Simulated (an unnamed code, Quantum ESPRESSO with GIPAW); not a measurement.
## Solid-state NMR of Ca3(PO4)2 by GIPAW

Wanted: NMR shieldings and quadrupolar couplings for each site of Ca3(PO4)2.

Calculated with Quantum ESPRESSO with GIPAW 8.0dev (patched build); DFT, PBEsol, plane-wave PAW (pslibrary 1.0.0 recipes), scalar-relativistic, GIPAW; a patched development version of the program.

**1. Set-up**

Symmetry: C2, No. 5, monoclinic system. The conventional cell has a = 5.622 Å, b = 8.920 Å, c = 7.234 Å, α = 90.00°, β = 90.54°, γ = 90.00°. Nearest to Ca lie 6 O at 2.26 to 2.59 Å. Nearest to Ca lie 6 O at 2.37 to 2.85 Å. Nearest to P lie 4 O at 1.52 to 1.59 Å. Nearest to P lie 4 O at 1.56 to 1.57 Å. Nearest to O lie 1 P at 1.59 Å and 4 Ca at 2.43 to 2.85 Å. O has 1 P at 1.52 Å and 1 Ca at 2.26 Å nearest. Farther neighbours and most contacts between anions are not listed.

Structure file:

```cif
data_structure
_symmetry_space_group_name_H-M 'P 1'
_symmetry_Int_Tables_number 1
_cell_length_a 5.2719
_cell_length_b 5.2719
_cell_length_c 7.2338
_cell_angle_alpha 90.287
_cell_angle_beta 90.287
_cell_angle_gamma 115.559
_cell_volume 181.37
loop_
_atom_site_label
_atom_site_type_symbol
_atom_site_fract_x
_atom_site_fract_y
_atom_site_fract_z
_atom_site_occupancy
Ca1 Ca 0.00848 0.99132 0.27304 1
Ca2 Ca 0.00868 0.99152 0.72696 1
Ca3 Ca 0.68815 0.31185 0.00000 1
P4 P 0.34716 0.65284 0.00000 1
P5 P 0.65164 0.34836 0.50000 1
O6 O 0.23100 0.31929 0.99458 1
O7 O 0.68071 0.76900 0.00542 1
O8 O 0.25863 0.76248 0.82850 1
O9 O 0.23752 0.74137 0.17150 1
O10 O 0.74367 0.24768 0.31898 1
O11 O 0.75232 0.25633 0.68102 1
O12 O 0.32475 0.22076 0.50145 1
O13 O 0.77924 0.67525 0.49855 1
```

The cell is a computed entry of the Materials Project; it need not be the form that is stable at ambient conditions.

This structure had its atoms relaxed beforehand (DFT, PBEsol, plane-wave PAW (pslibrary 1.0.0 recipes), Quantum ESPRESSO with GIPAW), starting from the database entry, since shieldings follow bond lengths closely.

**2. The SCF step**

First the ground state. The response equations take the occupied wavefunctions as exact, so conv_thr is set much tighter than for an energy. No empty states are asked for: the response is solved without them. The mesh has a spacing of 0.34 Å⁻¹ at most. The PAW files were made with ld1.x from the pslibrary 1.0.0 recipes, with GIPAW reconstruction switched on.

Input file scf.in:

```
&control
  calculation = 'scf'
  prefix = 'x'
  outdir = './tmp/'
  pseudo_dir = './'
/
&system
  ibrav = 0
  nat = 13
  ntyp = 3
  ecutwfc = 55
  ecutrho = 330
  nbnd = 44
/
&electrons
  conv_thr = 1.0d-10
  mixing_beta = 0.7
  electron_maxstep = 100
/
ATOMIC_SPECIES
  Ca 40.078 Ca.pbesol-spn-kjpaw_psl.1.0.0-gipaw.UPF
  P 30.974 P.pbesol-n-kjpaw_psl.1.0.0-gipaw.UPF
  O 15.999 O.pbesol-n-kjpaw_psl.1.0.0-gipaw.UPF
CELL_PARAMETERS angstrom
  2.81085500 -4.46005900 0.00000000
  2.81085500 4.46005900 0.00000000
  -0.06787200 0.00000000 7.23349500
ATOMIC_POSITIONS crystal
  Ca 0.00848459 0.99131863 0.27303801
  Ca 0.00868137 0.99151541 0.72696199
  Ca 0.68815471 0.31184529 0.00000000
  P 0.34715681 0.65284319 0.00000000
  P 0.65163543 0.34836457 0.50000000
  O 0.23099535 0.31928865 0.99458269
  O 0.68071135 0.76900465 0.00541731
  O 0.25862763 0.76248051 0.82850105
  O 0.23751949 0.74137237 0.17149895
  O 0.74367410 0.24768405 0.31898378
  O 0.75231595 0.25632590 0.68101622
  O 0.32475063 0.22076039 0.50144807
  O 0.77923961 0.67524937 0.49855193
K_POINTS automatic
  4 4 3 0 0 0
```

Launch:

```
mpirun -np 4 pw.x -nk 4 -in scf.in > scf.out
```

The log of the run:

```text
using ibrav=0 with symmetry is DISCOURAGED, use correct ibrav instead

     bravais-lattice index     =            0
     lattice parameter (alat)  =       9.9625  a.u.
     unit-cell volume          =    1223.9222 (a.u.)^3
     number of atoms/cell      =           13
     number of atomic types    =            3
     number of electrons       =        88.00
     number of Kohn-Sham states=           44
     kinetic-energy cutoff     =      55.0000  Ry
     charge density cutoff     =     330.0000  Ry
     scf convergence threshold =      1.0E-10
     mixing beta               =       0.7000
     number of iterations used =            8  plain     mixing
     Exchange-correlation= SLA-PW-PSX-PSC
                           (   1   4  10   8   0   0   0)
[...]
Ca               10.00    40.07800     Ca( 1.00)
     P                 5.00    30.97400     P ( 1.00)
     O                 6.00    15.99900     O ( 1.00)

      2 Sym. Ops. (no inversion) found
[...]
number of k points=    17
[...]
Dense  grid:   123893 G-vectors     FFT dimensions: (  60,  60,  80)

     Smooth grid:    67441 G-vectors     FFT dimensions: (  48,  48,  72)

     Check: negative core charge=   -0.000004

     Initial potential from superposition of free atoms

     starting charge      87.9859, renormalised to      88.0000
     Starting wfcs are   64 randomized atomic wfcs

     Self-consistent Calculation

     iteration #  1     ecut=    55.00 Ry     beta= 0.70
     Davidson diagonalization with overlap
     ethr =  1.00E-02,  avg # of iterations =  2.0

     total energy              =    -831.71109228 Ry
     estimated scf accuracy    <       4.26109352 Ry

     iteration #  2     ecut=    55.00 Ry     beta= 0.70
     Davidson diagonalization with overlap
     ethr =  4.84E-03,  avg # of iterations =  7.0

     total energy              =    -834.26584369 Ry
     estimated scf accuracy    <       4.28283278 Ry

     iteration #  3     ecut=    55.00 Ry     beta= 0.70
     Davidson diagonalization with overlap
     ethr =  4.84E-03,  avg # of iterations =  1.5

     total energy              =    -833.77849023 Ry
     estimated scf accuracy    <       1.22877674 Ry

[...]
total energy              =    -834.91909265 Ry
[...]
iteration # 49     ecut=    55.00 Ry     beta= 0.70
     Davidson diagonalization with overlap
     ethr =  1.75E-13,  avg # of iterations =  1.0

     total energy              =    -834.91909265 Ry
     estimated scf accuracy    <          5.0E-10 Ry

     iteration # 50     ecut=    55.00 Ry     beta= 0.70
     Davidson diagonalization with overlap
     ethr =  1.75E-13,  avg # of iterations =  7.6

     End of self-consistent calculation
     [one-electron energies left out]

!    total energy              =    -834.91909265 Ry
     total all-electron energy =     -6645.138872 Ry
     estimated scf accuracy    <          2.5E-11 Ry

     The total energy is the sum of the following terms:
     one-electron contribution =    -196.78053067 Ry
     hartree contribution      =     143.75139184 Ry
     xc contribution           =    -104.83623003 Ry
     ewald contribution        =    -346.88148894 Ry
     one-center paw contrib.   =    -330.17223485 Ry

     convergence has been achieved in  50 iterations
[...]
JOB DONE.
```

Run time: 6.2 min. Hardware: 4 MPI ranks of Arm Neoverse V1, shared host; peak memory 1.1 GiB.

It converged in 50 cycles to an estimated accuracy of 3e-11 Ry, on 17 irreducible k-points.

**3. GIPAW: job nmr**

The job finds the current that a weak uniform field induces (applied as a long wave, q_gipaw) and the field that this current makes at each nucleus. On atoms with p or d valence electrons much of the paramagnetic part arises close to the nucleus, where the PAW partial waves rebuild the true states. pawproj makes the reconstruction use the PAW data sets' own projectors.

Input file nmr.in:

```
&inputgipaw
  job = 'nmr'
  prefix = 'x'
  tmp_dir = './tmp/'
  restart_mode = 'from_scratch'
  verbosity = 'low'
  q_gipaw = 0.01
  spline_ps = .true.
  conv_threshold = 1.0d-11
  use_nmr_macroscopic_shape = .false.
  pawproj(1) = .true.
  pawproj(2) = .true.
  pawproj(3) = .true.
/
```

Launch:

```
mpirun -np 4 gipaw.x -in nmr.in > nmr.out
```

The log of the run:

```text
[banner, memory and clock lines left out]
[a note of our patched build left out]

     Parallelizing q-star over 1 images

     IMPORTANT: XC functional enforced from input :
     Exchange-correlation= PBESOL
                           (   1   4  10   8   0   0   0)
     Any further DFT definition will be discarded
     Please, verify this is what you really want

     Check: negative core charge=   -0.000004
[...]
projs nearly linearly dependent: l=0  n1,n2= 1, 2  s=  0.99168239
[...]
alpha_pv=     78.1975 eV

     spline_ps is .false., expect some extrapolation errors

     q-space interpolation up to    66.00 Rydberg

     GIPAW job: nmr
     NMR macroscopic correction: no
[...]
Computing the magnetic susceptibility     isolve=0    ethr=  0.1000E-10
     Starting from scratch
     k-point #    1 of    17      pool #  1    cpu time:       1.9
[...]
End of magnetic susceptibility calculation

     f-sum rule (1st term):
           -86.0588          0.0000          0.0019
             0.0000        -86.0389          0.0000
             0.0019          0.0000        -86.0331

     f-sum rule (2nd term):
            -2.2774          0.0000         -0.0019
            -0.0000         -2.2963          0.0000
            -0.0019          0.0000         -2.3036

     f-sum rule (should be   -88.3326):
           -88.3363          0.0000          0.0000
             0.0000        -88.3352          0.0000
             0.0000          0.0000        -88.3367

[... susceptibilities left out ...]
     Contributions to the NMR chemical shifts: -------------------------------

     Macroscopic shape contribution in ppm:                    0.00
             0.0000          0.0000          0.0000
             0.0000          0.0000          0.0000
             0.0000          0.0000          0.0000

     Core contribution in ppm:

     Atom  1  Ca  pos: (  0.529556  0.831482  0.374631)  core sigma:        1264.01
     Atom  2  Ca  pos: (  0.523922  0.831482  0.997452)  core sigma:        1264.01
     Atom  3  Ca  pos: (  0.533176 -0.318359  0.000000)  core sigma:        1264.01
     Atom  4  P   pos: (  0.533176  0.258612  0.000000)  core sigma:         907.87
     Atom  5  P   pos: (  0.526739 -0.256568  0.686041)  core sigma:         907.87
     Atom  6  O   pos: (  0.280594  0.074697  1.364649)  core sigma:         270.50
     Atom  7  O   pos: (  0.772884  0.074697  0.007433)  core sigma:         270.50
     Atom  8  O   pos: (  0.533764  0.426262  1.136772)  core sigma:         270.50
     Atom  9  O   pos: (  0.519714  0.426262  0.235311)  core sigma:         270.50
     Atom 10  O   pos: (  0.524462 -0.419610  0.437672)  core sigma:         270.50
     Atom 11  O   pos: (  0.529016 -0.419610  0.934410)  core sigma:         270.50
     Atom 12  O   pos: (  0.284398 -0.087976  0.688028)  core sigma:         270.50
     Atom 13  O   pos: (  0.769080 -0.087976  0.684054)  core sigma:         270.50

     Bare contribution in ppm:

     Atom  1  Ca  pos: (  0.529556  0.831482  0.374631)  bare sigma:          96.52
[...]
Atom  2  Ca  pos: (  0.523922  0.831482  0.997452)  bare sigma:          96.52
[...]
Atom  3  Ca  pos: (  0.533176 -0.318359  0.000000)  bare sigma:          99.31
[...]
Atom  4  P   pos: (  0.533176  0.258612  0.000000)  bare sigma:         -42.22
[...]
Atom  5  P   pos: (  0.526739 -0.256568  0.686041)  bare sigma:         -41.42
[...]
Atom  6  O   pos: (  0.280594  0.074697  1.364649)  bare sigma:          24.31
[...]
Atom  7  O   pos: (  0.772884  0.074697  0.007433)  bare sigma:          24.31
[...]
Atom  8  O   pos: (  0.533764  0.426262  1.136772)  bare sigma:          21.54
[...]
Atom  9  O   pos: (  0.519714  0.426262  0.235311)  bare sigma:          21.54
[...]
Atom 10  O   pos: (  0.524462 -0.419610  0.437672)  bare sigma:          23.34
[...]
Atom 11  O   pos: (  0.529016 -0.419610  0.934410)  bare sigma:          23.34
[...]
Atom 12  O   pos: (  0.284398 -0.087976  0.688028)  bare sigma:          19.03
[...]
Atom 13  O   pos: (  0.769080 -0.087976  0.684054)  bare sigma:          19.03
[...]
Diamagnetic contribution in ppm:

     Atom  1  Ca  pos: (  0.529556  0.831482  0.374631)  dia sigma:          -3.46
[...]
Atom  2  Ca  pos: (  0.523922  0.831482  0.997452)  dia sigma:          -3.46
[...]
Atom  3  Ca  pos: (  0.533176 -0.318359  0.000000)  dia sigma:          -3.45
[...]
Atom  4  P   pos: (  0.533176  0.258612  0.000000)  dia sigma:          -2.04
[...]
Atom  5  P   pos: (  0.526739 -0.256568  0.686041)  dia sigma:          -2.04
[...]
Atom  6  O   pos: (  0.280594  0.074697  1.364649)  dia sigma:          17.64
[...]
Atom  7  O   pos: (  0.772884  0.074697  0.007433)  dia sigma:          17.64
[...]
Atom 13  O   pos: (  0.769080 -0.087976  0.684054)  para sigma:         -20.34
[...]
Paramagnetic US occ-occ contribution in ppm:

     Atom  1  Ca  pos: (  0.529556  0.831482  0.374631)  para_oo sigma:          -1.78
[...]
Atom  2  Ca  pos: (  0.523922  0.831482  0.997452)  para_oo sigma:          -1.78
[...]
Atom  3  Ca  pos: (  0.533176 -0.318359  0.000000)  para_oo sigma:          -1.17
[...]
Atom  4  P   pos: (  0.533176  0.258612  0.000000)  para_oo sigma:          -4.01
[...]
Atom  5  P   pos: (  0.526739 -0.256568  0.686041)  para_oo sigma:          -4.35
[...]
Atom  6  O   pos: (  0.280594  0.074697  1.364649)  para_oo sigma:          -2.00
[...]
Atom  7  O   pos: (  0.772884  0.074697  0.007433)  para_oo sigma:          -2.00
[...]
Atom  8  O   pos: (  0.533764  0.426262  1.136772)  para_oo sigma:          -3.22
[...]
Atom  9  O   pos: (  0.519714  0.426262  0.235311)  para_oo sigma:          -3.22
[...]
Atom 10  O   pos: (  0.524462 -0.419610  0.437672)  para_oo sigma:          -2.37
[...]
Atom 11  O   pos: (  0.529016 -0.419610  0.934410)  para_oo sigma:          -2.37
[...]
Atom 12  O   pos: (  0.284398 -0.087976  0.688028)  para_oo sigma:          -2.37
[...]
Atom 13  O   pos: (  0.769080 -0.087976  0.684054)  para_oo sigma:          -2.37
[...]
Paramagnetic US L_R Q_R contribution in ppm:

     Atom  1  Ca  pos: (  0.529556  0.831482  0.374631)  para_lq sigma:         268.74
[...]
Atom  2  Ca  pos: (  0.523922  0.831482  0.997452)  para_lq sigma:         268.74
[...]
Atom  3  Ca  pos: (  0.533176 -0.318359  0.000000)  para_lq sigma:         268.54
[...]
Atom  4  P   pos: (  0.533176  0.258612  0.000000)  para_lq sigma:          23.72
[...]
Atom  5  P   pos: (  0.526739 -0.256568  0.686041)  para_lq sigma:          23.54
[...]
Atom  6  O   pos: (  0.280594  0.074697  1.364649)  para_lq sigma:        -211.87
[...]
Atom  7  O   pos: (  0.772884  0.074697  0.007433)  para_lq sigma:        -211.87
[...]
Atom  8  O   pos: (  0.533764  0.426262  1.136772)  para_lq sigma:        -212.19
[...]
Atom  9  O   pos: (  0.519714  0.426262  0.235311)  para_lq sigma:        -212.19
[...]
Atom 10  O   pos: (  0.524462 -0.419610  0.437672)  para_lq sigma:        -211.79
[...]
Atom 11  O   pos: (  0.529016 -0.419610  0.934410)  para_lq sigma:        -211.79
[...]
Atom 12  O   pos: (  0.284398 -0.087976  0.688028)  para_lq sigma:        -210.76
[...]
Atom 13  O   pos: (  0.769080 -0.087976  0.684054)  para_lq sigma:        -210.76
[...]
Total NMR chemical shifts in ppm: ---------------------------------------
     (adopting the Simpson convention for anisotropy and asymmetry)-----------

     Atom  1  Ca  pos: (  0.529556  0.831482  0.374631)  Total sigma:        1063.32
          1041.3869         -0.7464          4.8979
            -0.7147       1078.5348          2.6156
             4.5559         12.4915       1070.0458

     Ca      1    anisotropy:    -34.20    eta:    0.7290
[...]
Atom  2  Ca  pos: (  0.523922  0.831482  0.997452)  Total sigma:        1063.32
[... its tensor is left out ...]
     Atom  3  Ca  pos: (  0.533176 -0.318359  0.000000)  Total sigma:        1100.24
          1023.4271         -0.0000         -3.9679
            -0.0000       1097.8455         -0.0000
            -4.0641          0.0000       1179.4466

     Ca      3    anisotropy:    118.97    eta:    0.9396
[...]
Atom  4  P   pos: (  0.533176  0.258612  0.000000)  Total sigma:         271.27
           228.4434          0.0000         -2.8294
             0.0000        258.8169          0.0000
            -3.7301          0.0000        326.5458

     P       4    anisotropy:     83.08    eta:    0.5504
[...]
Atom  5  P   pos: (  0.526739 -0.256568  0.686041)  Total sigma:         277.75
           282.4273         -0.0000         -0.1455
            -0.0000        282.6290          0.0000
             0.9138          0.0000        268.2018

     P       5    anisotropy:    -14.34    eta:    0.0200
[...]
Atom  6  O   pos: (  0.280594  0.074697  1.364649)  Total sigma:          92.01
           100.5756         -3.1165          2.3010
            -7.7056         91.9967          3.6799
             3.4859          3.5709         83.4441

     O       6    anisotropy:     16.86    eta:    0.9639
[...]
Atom  7  O   pos: (  0.772884  0.074697  0.007433)  Total sigma:          92.01
[... its tensor is left out ...]
     Atom  8  O   pos: (  0.533764  0.426262  1.136772)  Total sigma:          80.80
            56.3999         -1.7270         -0.7541
            -0.9728         98.8211        -41.2986
            -1.6039        -38.9502         87.1662

     O       8    anisotropy:     79.12    eta:    0.1007
[...]
Atom  9  O   pos: (  0.519714  0.426262  0.235311)  Total sigma:          80.80
[... its tensor is left out ...]
     Atom 10  O   pos: (  0.524462 -0.419610  0.437672)  Total sigma:          88.22
            38.6276         -1.7571         -2.6725
            -0.3988         98.7111         15.1870
            -2.0823         21.8138        127.3184

     O      10    anisotropy:    -74.49    eta:    0.9432
[...]
Atom 11  O   pos: (  0.529016 -0.419610  0.934410)  Total sigma:          88.22
[... its tensor is left out ...]
     Atom 12  O   pos: (  0.284398 -0.087976  0.688028)  Total sigma:          73.94
           107.9595        -38.5669          0.3517
           -34.8961         33.7719         -0.1490
             0.3344          0.0246         80.0867

     O      12    anisotropy:    -82.92    eta:    0.7777
[...]
Atom 13  O   pos: (  0.769080 -0.087976  0.684054)  Total sigma:          73.94
[... its tensor is left out ...]
```

Elapsed: 31 min, on 4 MPI ranks; peak memory 0.59 GiB.

The f-sum rule is met to 0.0041 of 88.3 (0.005 %). Converged shieldings require that this miss be small, but a small miss does not prove them.

From the symmetric part of each tensor, with principal values σ11 ≤ σ22 ≤ σ33: σ_iso is their mean, the span is σ33 − σ11 and the skew 3(σ_iso − σ22)/span. (gipaw.x prints an anisotropy in another convention.)

| site | atom no. | atoms in cell | σ_iso (ppm) | span (ppm) | skew |
| --- | --- | --- | --- | --- | --- |
| Ca(1) | 1 | 2 | 1063 | 42 | -0.22 |
| Ca(2) | 3 | 1 | 1100 | 156 | 0.05 |
| P(1) | 4 | 1 | 271.3 | 98.3 | 0.38 |
| P(2) | 5 | 1 | 277.8 | 14.4 | -0.97 |
| O(1) | 6 | 2 | 92.0 | 22.3 | 0.03 |
| O(2) | 8 | 2 | 80.8 | 81.8 | 0.87 |
| O(3) | 10 | 2 | 88.2 | 97.9 | -0.04 |
| O(4) | 12 | 2 | 73.9 | 104.4 | -0.18 |

The macroscopic shape term is switched off. For a spherical sample the valence susceptibility of this run would add about 8 ppm to every site, a rough estimate, since the susceptibility converges slowly and lacks part of the PAW terms. Differences within the crystal don't depend on it, but shieldings of different compounds can't be compared to better than a few ppm without it.

In this run the largest span is that of Ca(2) (site symmetry 2), with principal values 1023, 1098 and 1180 ppm.

How the isotropic values are made up (ppm). The core part is that of the free atom's core; bare is the current of the smooth valence states; the last two are what the PAW spheres add to the diamagnetic and the paramagnetic current:

| site | core | bare | reconstruction, dia | reconstruction, para |
| --- | --- | --- | --- | --- |
| Ca(1) | 1264.0 | 96.5 | -3.5 | -293.7 |
| Ca(2) | 1264.0 | 99.3 | -3.4 | -259.6 |
| P(1) | 907.9 | -42.2 | -2.0 | -592.3 |
| P(2) | 907.9 | -41.4 | -2.0 | -586.6 |
| O(1) | 270.5 | 24.3 | 17.6 | -220.4 |
| O(2) | 270.5 | 21.5 | 17.6 | -228.9 |
| O(3) | 270.5 | 23.3 | 17.8 | -223.4 |
| O(4) | 270.5 | 19.0 | 17.9 | -233.5 |

(Part 1 of 2 ends here.)

[Banner, clock, file and message-heading lines were taken out of the pw.x and gipaw.x logs.]

[Logs are printed without paths, hosts, clocks, repeated set-up lines and the standing remarks that a program may print on its own settings, such as how far it seeks lower states.]

[Hosts, paths, dates, database ids (printed as entryN), source tags and the programs' standing remarks are cut or masked in the printed files.]

[Where no reference line passes its bar on scatter, no shift is given, so a measured shift of this compound may stand uncompared.]
